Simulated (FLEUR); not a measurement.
# Magnetic state of NdAl from several starts

Does NdAl prefer parallel or opposed moments?

Method: PBE with U = 6.7 eV, J = 0.7 eV on Nd f; all-electron FLAPW, Dirac cores, scalar-relativistic bands, in FLEUR MaX-R8.1.

Most raw output is cut from this account.

## 1. Starting point

The structure is cubic, space group Pm-3m (No. 221). The conventional cell has a = 3.730 Å, b = 3.730 Å, c = 3.730 Å, α = 90.00°, β = 90.00°, γ = 90.00°. Nd has 8 Al at 3.23 Å nearest. Nearest to Al lie 8 Nd at 3.23 Å. Farther neighbours are not listed.

Structure file:

```xyz
2
Lattice="3.7300 0.0000 0.0000 0.0000 3.7300 0.0000 0.0000 0.0000 3.7300" Properties=species:S:1:pos:R:3 pbc="T T T"
Nd    1.8650    1.8650    1.8650
Al    0.0000    0.0000    0.0000
```

## 2. Run 1 (ferro +)

The parallel start comes first: it shows whether parallel moments hold. The U counters the self-interaction that shrinks the moments of a localised shell.

The file n_mmp_mat seeds the f occupations with whole cubic orbitals by Hund's first rule, so that the U acts from the first pass. inpgen writes inp.xml from crystal.txt; cutoffs, mixing, functional, smearing and local orbitals are then set in the file. The k list default-1 (kpts.xml, not shown) is a Γ-centred 6×6×6 mesh; where the ranks do not divide the number of points, some are split in two of half the weight.

inp.xml

```
<?xml version="1.0" encoding="UTF-8" standalone="no"?>
<fleurInput fleurInputVersion="0.39">
   <comment>
      NdAl
   </comment>
   <calculationSetup>
      <cutoffs Kmax="3.6" Gmax="10.8" GmaxXC="10.8" numbands="0"/>
      <scfLoop itmax="130" minDistance="0.0001" maxIterBroyd="15" imix="Anderson" alpha="0.05" precondParam="0.0" spinf="2.0" sdNocoIR="T"/>
      <coreElectrons ctail="T" frcor="F" kcrel="0" coretail_lmax="0"/>
      <xcFunctional name="pbe" relativisticCorrections="F"/>
      <magnetism jspins="2"/>
      <soc l_soc="F" theta="0.0" phi="0.0" spav="F"/>
      <expertModes spex="0" secvar="F"/>
      <geometryOptimization l_f="F" forcealpha="1.0" forcemix="BFGS" epsdisp="0.00001" epsforce="0.00001"/>
      <ldaU l_linMix="F" mixParam="0.05" spinf="1.0"/>
   </calculationSetup>
   <cell>
      <bzIntegration valenceElectrons="17.0" mode="hist" fermiSmearingEnergy="0.00183747">
         <kPointListSelection listName="default-1"/>
         <xi:include xmlns:xi="http://www.w3.org/2001/XInclude" href="kpts.xml"> </xi:include>
      </bzIntegration>
      <xi:include xmlns:xi="http://www.w3.org/2001/XInclude" href="sym.xml"> </xi:include>
      <bulkLattice scale="1.0">
         <bravaisMatrix>
            <row-1>    7.0486784447580000     0.0000000000000000     0.0000000000000000</row-1>
            <row-2>    0.0000000000000000     7.0486784447580000     0.0000000000000000</row-2>
            <row-3>    0.0000000000000000     0.0000000000000000     7.0486784447580000</row-3>
         </bravaisMatrix>
      </bulkLattice>
   </cell>
   <atomSpecies>
      <species name="Neodymium 3.001" element="Nd" atomicNumber="60">
         <mtSphere radius="2.8" gridPoints="925" logIncrement="0.014"/>
         <atomicCutoffs lmax="10" lnonsphr="8"/>
         <electronConfig flipSpins="F">
            <coreConfig>(1s1/2) (2s1/2) (2p1/2) (2p3/2) (3s1/2) (3p1/2) (3p3/2) (4s1/2) (3d3/2) (3d5/2) (4p1/2) (4p3/2) (4d3/2) (4d5/2)</coreConfig>
            <valenceConfig>(5s1/2) (5p1/2) (5p3/2) (6s1/2) (4f5/2) (4f7/2)</valenceConfig>
            <stateOccupation state="(4f5/2)" spinUp="1.2147857142857" spinDown="0.4995"/>
            <stateOccupation state="(4f7/2)" spinUp="2.2857142857143" spinDown="0.0"/>
         </electronConfig>
         <energyParameters s="6" p="6" d="5" f="4"/>
         <ldaU l="3" U="6.7" J="0.7" l_amf="F"/>
         <lo type="SCLO" l="0" n="5" eDeriv="0"/>
         <lo type="SCLO" l="1" n="5" eDeriv="0"/>
      </species>
      <species name="Aluminum (Al)" element="Al" atomicNumber="13">
         <mtSphere radius="2.8" gridPoints="925" logIncrement="0.013"/>
         <atomicCutoffs lmax="10" lnonsphr="8"/>
         <electronConfig flipSpins="F">
            <coreConfig>(1s1/2) (2s1/2) (2p1/2) (2p3/2)</coreConfig>
            <valenceConfig>(3s1/2) (3p1/2) (3p3/2)</valenceConfig>
            <stateOccupation state="(3p1/2)" spinUp="0.166667" spinDown="0.166667"/>
            <stateOccupation state="(3p3/2)" spinUp="0.333333" spinDown="0.333333"/>
         </electronConfig>
         <energyParameters s="3" p="3" d="3" f="4"/>
      </species>
   </atomSpecies>
   <atomGroups>
      <atomGroup species="Neodymium 3.001">
         <relPos label="                   1">1.000/2.000 1.000/2.000 1.000/2.000</relPos>
         <force calculate="T" relaxXYZ="TTT"/>
      </atomGroup>
      <atomGroup species="Aluminum (Al)">
         <relPos label="                   2">.0000000000 .0000000000 .0000000000</relPos>
         <force calculate="T" relaxXYZ="TTT"/>
      </atomGroup>
   </atomGroups>
   <output dos="F" band="F" slice="F">
      <bandDOS minEnergy="-.5*Htr" maxEnergy="0.5*Htr" sigma="0.015" storeEVData="T"/>
      <plotting iplot="0" polar="F">
         <plot TwoD="T" vec1="  1.0  0.0  0.0" vec2="  0.0  1.0  0.0" vec3="  0.0  0.0  1.0" zero="  0.0  0.0  0.0" file="plot"/>
      </plotting>
      <moessbauerParams electricFieldGradient="F" isomerShift="F" coreHyperfine="F" valenceHyperfine="F"/>
   </output>
</fleurInput>
```

crystal.txt

```
NdAl
&input film=F cartesian=F /
3.73000000000  0.00000000000  0.00000000000
0.00000000000  3.73000000000  0.00000000000
0.00000000000  0.00000000000  3.73000000000
1.8897261246
1.0 1.0 1.0

2
60 0.50000000000  0.50000000000  0.50000000000 : 3.001
13 0.00000000000  0.00000000000  0.00000000000

&kpt div1=6 div2=6 div3=6 gamma=T /
```

The run is started by

```bash
> OMP_NUM_THREADS=1 inpgen -f crystal.txt > inpgen.log  # inp.xml is then edited as shown
> OMP_NUM_THREADS=1 mpirun -n 4 fleur_MPI > fleur.log
```

Run time: 26 s. Hardware: 4 MPI ranks of Intel Xeon Platinum 8259CL at 2.50GHz (Skylake/Cascade Lake), shared host; peak memory 0.27 GiB; 1.7 min of CPU time.

Read from the output:

```yaml
free_energy: -268655.6993 eV
program_s_band_gap_on_this_mesh_in_a_metal_only_a_level_spacing: 0.1071 eV
magnetization: 3.043 μB
final_state: ferromagnetic
largest_moment: 3.036 μB
```

After 26 cycles the largest moment stands at 3.04 μB.

## 3. Order 2, typed as antiferro q=(0,1/2,1/2) +-

Another pattern of signs weighs the neighbour shells otherwise.

This order needs a doubled cell of 4 atoms. The mesh is halved along the doubled vector, so that both cells sample the same points. The k list default-1 (kpts.xml, not shown) is a Γ-centred 6×3×6 mesh.

Edit inp.xml of step 2 so:

```diff
@@ -17,3 +17,3 @@
    <cell>
-      <bzIntegration valenceElectrons="17.0" mode="hist" fermiSmearingEnergy="0.00183747">
+      <bzIntegration valenceElectrons="34.0" mode="hist" fermiSmearingEnergy="0.00183747">
          <kPointListSelection listName="default-1"/>
@@ -25,4 +25,4 @@
             <row-1>    7.0486784447580000     0.0000000000000000     0.0000000000000000</row-1>
-            <row-2>    0.0000000000000000     7.0486784447580000     0.0000000000000000</row-2>
-            <row-3>    0.0000000000000000     0.0000000000000000     7.0486784447580000</row-3>
+            <row-2>    0.0000000000000000    14.0973568895160000     0.0000000000000000</row-2>
+            <row-3>    0.0000000000000000     7.0486784447580000     7.0486784447580000</row-3>
          </bravaisMatrix>
@@ -39,2 +39,16 @@
             <stateOccupation state="(4f7/2)" spinUp="2.2857142857143" spinDown="0.0"/>
+         </electronConfig>
+         <energyParameters s="6" p="6" d="5" f="4"/>
+         <ldaU l="3" U="6.7" J="0.7" l_amf="F"/>
+         <lo type="SCLO" l="0" n="5" eDeriv="0"/>
+         <lo type="SCLO" l="1" n="5" eDeriv="0"/>
+      </species>
+      <species name="Neodymium -3.001" element="Nd" atomicNumber="60">
+         <mtSphere radius="2.8" gridPoints="925" logIncrement="0.014"/>
+         <atomicCutoffs lmax="10" lnonsphr="8"/>
+         <electronConfig flipSpins="F">
+            <coreConfig>(1s1/2) (2s1/2) (2p1/2) (2p3/2) (3s1/2) (3p1/2) (3p3/2) (4s1/2) (3d3/2) (3d5/2) (4p1/2) (4p3/2) (4d3/2) (4d5/2)</coreConfig>
+            <valenceConfig>(5s1/2) (5p1/2) (5p3/2) (6s1/2) (4f5/2) (4f7/2)</valenceConfig>
+            <stateOccupation state="(4f5/2)" spinUp="0.4995" spinDown="1.2147857142857"/>
+            <stateOccupation state="(4f7/2)" spinUp="0.0" spinDown="2.2857142857143"/>
          </electronConfig>
@@ -59,3 +73,7 @@
       <atomGroup species="Neodymium 3.001">
-         <relPos label="                   1">1.000/2.000 1.000/2.000 1.000/2.000</relPos>
+         <relPos label="                   1">1.000/2.000 .0000000000 1.000/2.000</relPos>
+         <force calculate="T" relaxXYZ="TTT"/>
+      </atomGroup>
+      <atomGroup species="Neodymium -3.001">
+         <relPos label="                   2">1.000/2.000 1.000/2.000 1.000/2.000</relPos>
          <force calculate="T" relaxXYZ="TTT"/>
@@ -63,3 +81,4 @@
       <atomGroup species="Aluminum (Al)">
-         <relPos label="                   2">.0000000000 .0000000000 .0000000000</relPos>
+         <relPos label="                   3">.0000000000 .0000000000 .0000000000</relPos>
+         <relPos label="                   4">.0000000000 1.000/2.000 .0000000000</relPos>
          <force calculate="T" relaxXYZ="TTT"/>
```

crystal.txt

```
NdAl
&input film=F cartesian=F /
3.73000000000  0.00000000000  0.00000000000
0.00000000000  7.46000000000  0.00000000000
0.00000000000  3.73000000000  3.73000000000
1.8897261246
1.0 1.0 1.0

4
60 0.50000000000  0.00000000000  0.50000000000 : 3.001
60 0.50000000000  0.50000000000  0.50000000000 : -3.001
13 0.00000000000  0.00000000000  0.00000000000
13 0.00000000000  0.50000000000  0.00000000000

&kpt div1=6 div2=3 div3=6 gamma=T /
```

Run time: 1.7 min. Hardware: 4 MPI ranks; peak memory 0.44 GiB.

Spin moment in the muffin-tin sphere by atom:

```csv
atom,spin moment in the muffin-tin sphere (μB)
Nd1,3.08
Nd2,-3.08
Al3,0.00
Al4,0.00
```

Read from the output:

| Item | Value |
| --- | --- |
| free energy | -537311.4084 eV |
| program's band gap on this mesh (in a metal only a level spacing) | 0.01636 eV |
| magnetization | 0 μB |
| final state | antiferromagnetic |

It lies 4.88 meV a seeded atom under the first start, and its largest moment is 3.08 μB against 3.04 μB.

## 4. Start 3: antiferro q=(1/2,1/2,1/2) +-

The cell is doubled to 4 atoms to hold this order. The mesh is halved along the doubled vector, so that both cells sample the same points. The k list default-1 (kpts.xml, not shown) is a Γ-centred 3×6×6 mesh.

Edit inp.xml of step 3 so:

```diff
@@ -24,5 +24,5 @@
          <bravaisMatrix>
-            <row-1>    7.0486784447580000     0.0000000000000000     0.0000000000000000</row-1>
-            <row-2>    0.0000000000000000    14.0973568895160000     0.0000000000000000</row-2>
-            <row-3>    0.0000000000000000     7.0486784447580000     7.0486784447580000</row-3>
+            <row-1>   14.0973568895160000     0.0000000000000000     0.0000000000000000</row-1>
+            <row-2>    7.0486784447580000     7.0486784447580000     0.0000000000000000</row-2>
+            <row-3>    7.0486784447580000     0.0000000000000000     7.0486784447580000</row-3>
          </bravaisMatrix>
@@ -73,3 +73,3 @@
       <atomGroup species="Neodymium 3.001">
-         <relPos label="                   1">1.000/2.000 .0000000000 1.000/2.000</relPos>
+         <relPos label="                   1">1.000/2.000 1.000/2.000 1.000/2.000</relPos>
          <force calculate="T" relaxXYZ="TTT"/>
@@ -77,3 +77,3 @@
       <atomGroup species="Neodymium -3.001">
-         <relPos label="                   2">1.000/2.000 1.000/2.000 1.000/2.000</relPos>
+         <relPos label="                   2">.0000000000 1.000/2.000 1.000/2.000</relPos>
          <force calculate="T" relaxXYZ="TTT"/>
@@ -81,4 +81,4 @@
       <atomGroup species="Aluminum (Al)">
-         <relPos label="                   3">.0000000000 .0000000000 .0000000000</relPos>
-         <relPos label="                   4">.0000000000 1.000/2.000 .0000000000</relPos>
+         <relPos label="                   3">-1.000/4.000 .0000000000 .0000000000</relPos>
+         <relPos label="                   4">1.000/4.000 .0000000000 .0000000000</relPos>
          <force calculate="T" relaxXYZ="TTT"/>
```

crystal.txt

```
NdAl
&input film=F cartesian=F /
7.46000000000  0.00000000000  0.00000000000
3.73000000000  3.73000000000  0.00000000000
3.73000000000  0.00000000000  3.73000000000
1.8897261246
1.0 1.0 1.0

4
60 0.75000000000  0.50000000000  0.50000000000 : 3.001
60 0.25000000000  0.50000000000  0.50000000000 : -3.001
13 0.00000000000  0.00000000000  0.00000000000
13 0.50000000000  0.00000000000  0.00000000000

&kpt div1=3 div2=6 div3=6 gamma=T /
```

Wall time 75 s (4 MPI ranks); peak memory 0.38 GiB; 5 min of CPU time.

Spin moment in the muffin-tin sphere by atom:

```csv
atom,spin moment in the muffin-tin sphere (μB)
Nd1,3.07
Nd2,-3.07
Al3,0.00
Al4,0.00
```

Numbers from this step:

```
free energy                                                       : -537311.4081 eV
program's band gap on this mesh (in a metal only a level spacing) : 7.89e-8 eV
magnetization                                                     : 0 μB
final state                                                       : antiferromagnetic
```

It lies 4.72 meV a seeded atom under the first start, and its largest moment is 3.07 μB against 3.04 μB.

## 5. A faulty input

A slip in the input shows what the program catches and what it lets pass.

Edit inp.xml of step 2 so:

```diff
@@ -7,3 +7,3 @@
       <cutoffs Kmax="3.6" Gmax="10.8" GmaxXC="10.8" numbands="0"/>
-      <scfLoop itmax="130" minDistance="0.0001" maxIterBroyd="15" imix="Anderson" alpha="0.05" precondParam="0.0" spinf="2.0" sdNocoIR="T"/>
+      <scfLoop itmax="75" minDistance="0.0001" maxIterBroyd="15" imix="straight" alpha="0.003" precondParam="0.0" spinf="2.0" sdNocoIR="T"/>
       <coreElectrons ctail="T" frcor="F" kcrel="0" coretail_lmax="0"/>
```

crystal.txt is that of step 2.

Wall time 68 s (4 MPI ranks); peak memory 0.27 GiB.

The run stopped without converging, so none of its numbers is a property of the system.

The fault in the input: linear mixing far too weak.

After 75 cycles the density distance stands at 27 me/bohr³, falling at every cycle, but slowly.

Each cycle moves so little that the limit comes first; a mixer with history is the cure.

## 6. Ranking

Free energies are divided by the number of seeded atoms, so that cells of unlike size compare. Wavevectors q in the names are fractions of the primitive cell's reciprocal vectors.

Orders:

```csv
start,final state,typed order kept,energy over the lowest (meV a seeded atom),largest sphere moment (μB),net moment (μB a primitive cell),mesh matched,CPU time (s)
ferro +,ferromagnetic,yes,4.881,3.036,3.043,yes,102.3
"antiferro q=(0,1/2,1/2) +-",antiferromagnetic,yes,0,3.084,0,yes,415.8
"antiferro q=(1/2,1/2,1/2) +-",antiferromagnetic,yes,0.1558,3.066,0,yes,299.2
```

## 7. Spin–orbit coupling, moments along [001]

Spin–orbit coupling ties the spins to the lattice and lets orbital moments form.

A new self-consistent run of the start antiferro q=(0,1/2,1/2) +-, with the moments along z. Here n_mmp_mat seeds f states of whole m by Hund's three rules. The k list default-1 (kpts.xml, not shown) is a Γ-centred 6×3×6 mesh.

Edit inp.xml of step 2 so:

```diff
@@ -6,3 +6,3 @@
    <calculationSetup>
-      <cutoffs Kmax="3.6" Gmax="10.8" GmaxXC="10.8" numbands="0"/>
+      <cutoffs Kmax="3.6" Gmax="10.8" GmaxXC="10.8" numbands="114"/>
       <scfLoop itmax="130" minDistance="0.0001" maxIterBroyd="15" imix="Anderson" alpha="0.05" precondParam="0.0" spinf="2.0" sdNocoIR="T"/>
@@ -11,3 +11,3 @@
       <magnetism jspins="2"/>
-      <soc l_soc="F" theta="0.0" phi="0.0" spav="F"/>
+      <soc l_soc="T" theta="0.0" phi="0.0" spav="F"/>
       <expertModes spex="0" secvar="F"/>
@@ -17,3 +17,3 @@
    <cell>
-      <bzIntegration valenceElectrons="17.0" mode="hist" fermiSmearingEnergy="0.00183747">
+      <bzIntegration valenceElectrons="34.0" mode="hist" fermiSmearingEnergy="0.00183747">
          <kPointListSelection listName="default-1"/>
@@ -25,4 +25,4 @@
             <row-1>    7.0486784447580000     0.0000000000000000     0.0000000000000000</row-1>
-            <row-2>    0.0000000000000000     7.0486784447580000     0.0000000000000000</row-2>
-            <row-3>    0.0000000000000000     0.0000000000000000     7.0486784447580000</row-3>
+            <row-2>    0.0000000000000000    14.0973568895160000     0.0000000000000000</row-2>
+            <row-3>    0.0000000000000000     7.0486784447580000     7.0486784447580000</row-3>
          </bravaisMatrix>
@@ -39,2 +39,16 @@
             <stateOccupation state="(4f7/2)" spinUp="2.2857142857143" spinDown="0.0"/>
+         </electronConfig>
+         <energyParameters s="6" p="6" d="5" f="4"/>
+         <ldaU l="3" U="6.7" J="0.7" l_amf="F"/>
+         <lo type="SCLO" l="0" n="5" eDeriv="0"/>
+         <lo type="SCLO" l="1" n="5" eDeriv="0"/>
+      </species>
+      <species name="Neodymium -3.001" element="Nd" atomicNumber="60">
+         <mtSphere radius="2.8" gridPoints="925" logIncrement="0.014"/>
+         <atomicCutoffs lmax="10" lnonsphr="8"/>
+         <electronConfig flipSpins="F">
+            <coreConfig>(1s1/2) (2s1/2) (2p1/2) (2p3/2) (3s1/2) (3p1/2) (3p3/2) (4s1/2) (3d3/2) (3d5/2) (4p1/2) (4p3/2) (4d3/2) (4d5/2)</coreConfig>
+            <valenceConfig>(5s1/2) (5p1/2) (5p3/2) (6s1/2) (4f5/2) (4f7/2)</valenceConfig>
+            <stateOccupation state="(4f5/2)" spinUp="0.4995" spinDown="1.2147857142857"/>
+            <stateOccupation state="(4f7/2)" spinUp="0.0" spinDown="2.2857142857143"/>
          </electronConfig>
@@ -59,3 +73,7 @@
       <atomGroup species="Neodymium 3.001">
-         <relPos label="                   1">1.000/2.000 1.000/2.000 1.000/2.000</relPos>
+         <relPos label="                   1">1.000/2.000 .0000000000 1.000/2.000</relPos>
+         <force calculate="T" relaxXYZ="TTT"/>
+      </atomGroup>
+      <atomGroup species="Neodymium -3.001">
+         <relPos label="                   2">1.000/2.000 1.000/2.000 1.000/2.000</relPos>
          <force calculate="T" relaxXYZ="TTT"/>
@@ -63,3 +81,4 @@
       <atomGroup species="Aluminum (Al)">
-         <relPos label="                   2">.0000000000 .0000000000 .0000000000</relPos>
+         <relPos label="                   3">.0000000000 .0000000000 .0000000000</relPos>
+         <relPos label="                   4">.0000000000 1.000/2.000 .0000000000</relPos>
          <force calculate="T" relaxXYZ="TTT"/>
```

crystal.txt

```
NdAl
&input film=F cartesian=F /
3.73000000000  0.00000000000  0.00000000000
0.00000000000  7.46000000000  0.00000000000
0.00000000000  3.73000000000  3.73000000000
1.8897261246
1.0 1.0 1.0

4
60 0.50000000000  0.00000000000  0.50000000000 : 3.001
60 0.50000000000  0.50000000000  0.50000000000 : -3.001
13 0.00000000000  0.00000000000  0.00000000000
13 0.00000000000  0.50000000000  0.00000000000

&soc 0.0000000 0.0000000 /
&kpt div1=6 div2=3 div3=6 gamma=T /
```

Wall time 15 min (4 MPI ranks); peak memory 0.71 GiB.

Spin moment in the muffin-tin sphere by atom:

```csv
atom,spin moment in the muffin-tin sphere (μB)
Nd1,3.11
Nd2,-3.11
Al3,0.00
Al4,0.00
```

This step gave:

| Quantity | Value |
| --- | --- |
| free energy | -537311.5706 eV |
| program's band gap on this mesh (in a metal only a level spacing) | 0.01288 eV |
| magnetization | 0 μB |
| final state | antiferromagnetic |
| orbital moment along the spin | -5.884 μB |

Orbital moment in the sphere, along the spin axis by atom:

```csv
atom,"orbital moment in the sphere, along the spin axis (μB)"
Nd1,-5.88
Nd2,5.88
Al3,0.00
Al4,0.00
```

## 8. What came out

```yaml
lowest_state_found: antiferromagnetic (typed antiferro q=(0,1/2,1/2) +-)
largest_site_spin_moment: 3.08 μB
next_finished_state: antiferromagnetic, 0.156 meV a seeded atom higher
orbital_moment_on_the_atom_of_largest_spin_along_its_spin_spin_orbit_run: -5.88 μB
spin_plus_orbital_moment: Nd 2.78 μB
```

In words: The lowest state found is antiferromagnetic, reached from the start antiferro q=(0,1/2,1/2) +-, with moments up to 3.08 μB. The two lowest states lie so close that the mesh, the functional or spin–orbit coupling could swap them. The orbital moment is antiparallel to the spin, as Hund's third rule has it for a shell under half filled. The f shell was seeded by Hund's rules, so the run need not end in the lowest state; crystal-field states that mix several m can carry less. Only 3 starts were tried; other patterns of signs, canted and longer-period orders were not. Open f shells have many stationary orbital fillings, so the state need not be the lowest, and spin-only moments miss the orbital part.

[Logs and program files are shortened in this print: banners, set-up blocks, solver, clock and traceback lines can be left out without a mark of their own.]

[Logs are printed without paths, hosts, clocks, repeated set-up lines and the standing remarks that a program may print on its own settings, such as how far it seeks lower states.]

[Hosts, paths, dates, database ids (printed as entryN), source tags and the programs' standing remarks are cut or masked in the printed files.]

[Where a cell is said to come from a database of computed structures, the database is the Materials Project.]
